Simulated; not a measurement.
# B_i (void) in AlN (P6_3mc): charge-transition levels and formation energies, part 2 of 2

Charge states of B_i (void) in AlN (P6_3mc), set against the band edges. Model: a cell of 72 host atoms with 1 B put in.

Place-levels on r2SCAN runs: charge-transition levels and formation energies with image-charge correction and potential alignment at the atomic sites; PAW set soft_1.

So far: Set-up; The runs of each charge state; place-levels, r2SCAN.

### 3. place-levels, r2SCAN (continued)

Levels between the charges placed, in eV above the valence top:

|  | gap (eV) | (+2/+1) | (+1/0) | (0/−1) |
| --- | --- | --- | --- | --- |
| r2SCAN | 4.88 | 2.23 | 2.87 | 4.03 |

Corrections by state:

| charge | moment (μB) | image terms and alignment (eV) | band filling (eV) | ε used | over the lowest of its charge, as the program ranks them, band filling apart (eV) |
| --- | --- | --- | --- | --- | --- |
| +2 | 1.0 | 1.356 | - | principal values (8.15, 8.15, 9.65) | 0.000 |
| +1 | 0.0 | 0.515 | - | principal values (8.15, 8.15, 9.65) | 0.000 |
| 0 | 1.0 | 0.000 | - | - | 0.000 |
| −1 | 0.0 | 0.117 | - | principal values (8.15, 8.15, 9.65) | 0.000 |
| −1 | 2.0 | 0.132 | - | principal values (8.15, 8.15, 9.65) | 1.171 |

The charged structures listed were also run neutral, and place-levels reads from each pair, by the potential or the spins, how wide the charge is by which they differ; that can be the carrier of either run.

| charge | rms radius (Å) | spread where it is widest against the cell (Å) | wide from (Å) | reading |
| --- | --- | --- | --- | --- |
| +2 | 3.0 | 1.81 | 1.40 | wide |
| +1 | 3.7 | 2.44 | 1.40 | wide |
| −1 | 1.4 | 1.10 | 1.40 | narrow |

The neutral runs of these pairs need not share the spin of the lowest neutral state, and very wide values only mean spread over the cell.

From the program's caveats on the states, each cut to its opening words:

- charge +2 (1 μB): it parts from the run at its places by a charge that spreads by about 1.8 Å along one vector (1.4 Å or more is wide), by its potential at epsilon [4.49, 4.49, [...]
- charge +2 (1 μB): its alignment with the host at atomic sites is doubtful: the mean over the far sites moves by -0.0678 eV from their farther parts to their nearer, more than [...]
- charge +2 (1 μB): the far atoms show a dipole or second moment of the defect's charge, for which the correction takes or leaves out 0.142 eV: further moments aren't read, and [...]
- charge +2 (1 μB): its displacements don't fall off away from the defect: farther atoms stand 0.021 Å off the host's places
- charge +2 (1 μB), 0 (1 μB), −1 (2 μB): flagged: stability check not made
- charge +1: it parts from the run at its places by a charge that spreads by about 2.4 Å along one vector (1.4 Å or more is wide), by its potential at epsilon [4.49, 4.49, [...]
- charge +1: the far atoms show a dipole or second moment of the defect's charge, for which the correction takes or leaves out 0.144 eV: further moments aren't read, and [...]
- charge +1: its displacements don't fall off away from the defect: farther atoms stand 0.018 Å off the host's places
- charge 0 (1 μB): its alignment with the host at atomic sites is doubtful: the mean over the far sites moves by -0.0633 eV from their farther parts to their nearer, more than [...]
- charge 0 (1 μB): its displacements don't fall off away from the defect: farther atoms stand 0.03 Å off the host's places
- charge −1: its alignment with the host at atomic sites is doubtful: the mean over the far sites moves by -0.0630 eV from their farther parts to their nearer, more than [...]
- charge −1: the far atoms show a dipole or second moment of the defect's charge, for which the correction takes or leaves out 0.215 eV: further moments aren't read, and [...]
- charge −1: its displacements don't fall off away from the defect: farther atoms stand 0.034 Å off the host's places

The host's formation energy from the elements is -1.627 eV per atom; it sets how far the chemical potentials can move.

Limit set by the element alone; other compounds of these elements are not counted. Chemical potentials from the elements' reference states: Al 0.00 eV, N -3.25 eV, B 0.00 eV. Formation energy by charge state (Al-rich; gap 4.88 eV):

| charge | at valence top (eV) | at conduction bottom (eV) | correction included (eV) |
| --- | --- | --- | --- |
| +2 | 1.43 | 11.18 | 1.36 |
| +1 | 3.66 | 8.53 | 0.52 |
| 0 | 6.53 | 6.53 | 0.00 |
| −1 | 10.55 | 5.67 | 0.12 |

(Fermi level (eV), lowest formation energy (eV)): (0.00, 1.43), (0.44, 2.32), (0.89, 3.20), (1.33, 4.09), (1.77, 4.97), (2.22, 5.86), (2.66, 6.32), (3.11, 6.53), (3.55, 6.53), (3.99, 6.53), (4.43, 6.12), (4.88, 5.67)

Limit set by the element alone; other compounds of these elements are not counted. Chemical potentials from the elements' reference states: N 0.00 eV, Al -3.25 eV, B 0.00 eV. Formation energies (N-rich), with the Fermi level at the valence top and at the conduction bottom (gap 4.88 eV):

| charge | at valence top (eV) | at conduction bottom (eV) | correction included (eV) |
| --- | --- | --- | --- |
| +2 | 1.43 | 11.18 | 1.36 |
| +1 | 3.66 | 8.53 | 0.52 |
| 0 | 6.53 | 6.53 | 0.00 |
| −1 | 10.55 | 5.67 | 0.12 |

Fermi level (eV), lowest formation energy (eV) and a bar from the least value:
```
     0.00       1.43 
     0.44       2.32 #####
     0.89       3.20 ##########
     1.33       4.09 ################
     1.77       4.97 #####################
     2.22       5.86 ##########################
     2.66       6.32 #############################
     3.11       6.53 ##############################
     3.55       6.53 ##############################
     3.99       6.53 ##############################
     4.43       6.12 ############################
     4.88       5.67 #########################
```

### 4. Effect of the sampling

The relaxations' own energies give the levels at their sampling, for comparison.

levels.relax_mesh.yaml

```yaml
host:
  run: host.relax.run
states: [qm1.relax.run, q0_M1.relax.run, qp1.relax.run, qp2_M1.relax.run, qm1_M2.relax.run]
chemical_potentials:
  B:
    energy: -156.554104
    dataset: <sha256 of the dataset>
```

The run is started by

```bash
dft place-levels levels.relax_mesh.yaml -- --threads 4 --pin off --max-ram 7536MiB
```

Output:

```text
(+2/+1) 2.249 eV above the valence edge, 2.637 eV under the conduction edge
(+1/0) 2.898 eV above the valence edge, 1.988 eV under the conduction edge
(0/-1) 4.068 eV above the valence edge, 0.817 eV under the conduction edge
formation energy of charge +2: +1.425 eV with the Fermi level at the valence edge
formation energy of charge +1: +3.674 eV with the Fermi level at the valence edge
formation energy of charge 0: +6.572 eV with the Fermi level at the valence edge
formation energy of charge -1: +10.641 eV with the Fermi level at the valence edge
  edges by r2scan, gap 4.886 eV; the host is sampled to repeats of 13.64 Å
[... the lines on each state left out ...]
```

Run time: 0.19 s. Hardware: 4 threads of Arm Neoverse V1, shared host.

Levels between neighbouring charges, in eV above the valence top:

|  | gap (eV) | (+2/+1) | (+1/0) | (0/−1) |
| --- | --- | --- | --- | --- |
| one point at (¼, ¼, ¼) | 4.89 | 2.25 | 2.90 | 4.07 |
| a 2×2×2 shifted mesh | 4.88 | 2.23 | 2.87 | 4.03 |

Going from one point at (¼, ¼, ¼) to a 2×2×2 shifted mesh moves the levels that carry no band-filling term by up to 0.04 eV and formation energies against the elements by up to 0.09 eV.

### 5. Summary of results

* gap of the host: 4.88 eV (r2SCAN)
* level (plus 2/plus 1): 2.23 eV above the valence top
* level (plus 1/0): 2.87 eV above the valence top
* level (0/minus 1): 4.03 eV above the valence top
* lowest of the charges placed, just above the valence top (0.02 eV): +2
* lowest of the charges placed, just below the conduction bottom (0.02 eV): −1
* lowest formation energy at mid-gap of the charges run, Al-rich: 6.09 eV
* lowest formation energy at mid-gap of the charges run, N-rich: 6.09 eV

In words: Of the charges placed (−1, 0, +1 and +2), the lowest changes at 2.23 eV (+2/+1), 2.87 eV (+1/0) and 4.03 eV (0/−1) above the valence top, in a gap of 4.88 eV. Charges above +2 and below −1 were not placed, so these runs say nothing of levels that involve them. States placed: +2 at 1 μB; +1 at 0 μB; 0 at 1 μB; −1 at 0 μB and 2 μB. Other spin states or structures, where not listed, weren't placed. At charge −1 and 0 the atom put in ends up to 1.8 Å from its starting place, so the name tells the start alone and the levels can join different sites. B is taken at its element; compounds, which aren't counted here, bound the chemical potentials and would shift these formation energies. Going from one point at (¼, ¼, ¼) to a 2×2×2 shifted mesh moves the levels that carry no band-filling term by up to 0.04 eV and formation energies against the elements by up to 0.09 eV. The program doubts the alignment of potentials for at least one state, a sign that the cell is small. Keep in mind: r2SCAN makes the gap too small and tends to spread out bound carriers; where a gas molecule sets a chemical potential or the host's formation energy, its binding is uncorrected; force components of up to 0.11 eV/Å remain in a run at the final settings.

[Logs are printed without paths, hosts, clocks, repeated set-up lines and the standing remarks that a program may print on its own settings, such as how far it seeks lower states.]

[Hosts, paths, dates, database ids (printed as entryN), source tags and the programs' standing remarks are cut or masked in the printed files.]

[Where a table of states has a column of steps, it counts the stored structures, which are thinned; the runs took as many ionic steps or more.]

[A defect's name tells the site on which it was built; relaxed atoms can leave that site.]

[For some hosts the program warned that the k-mesh of the response run may be too coarse for force constants and the static dielectric constant; such warnings are not shown here.]
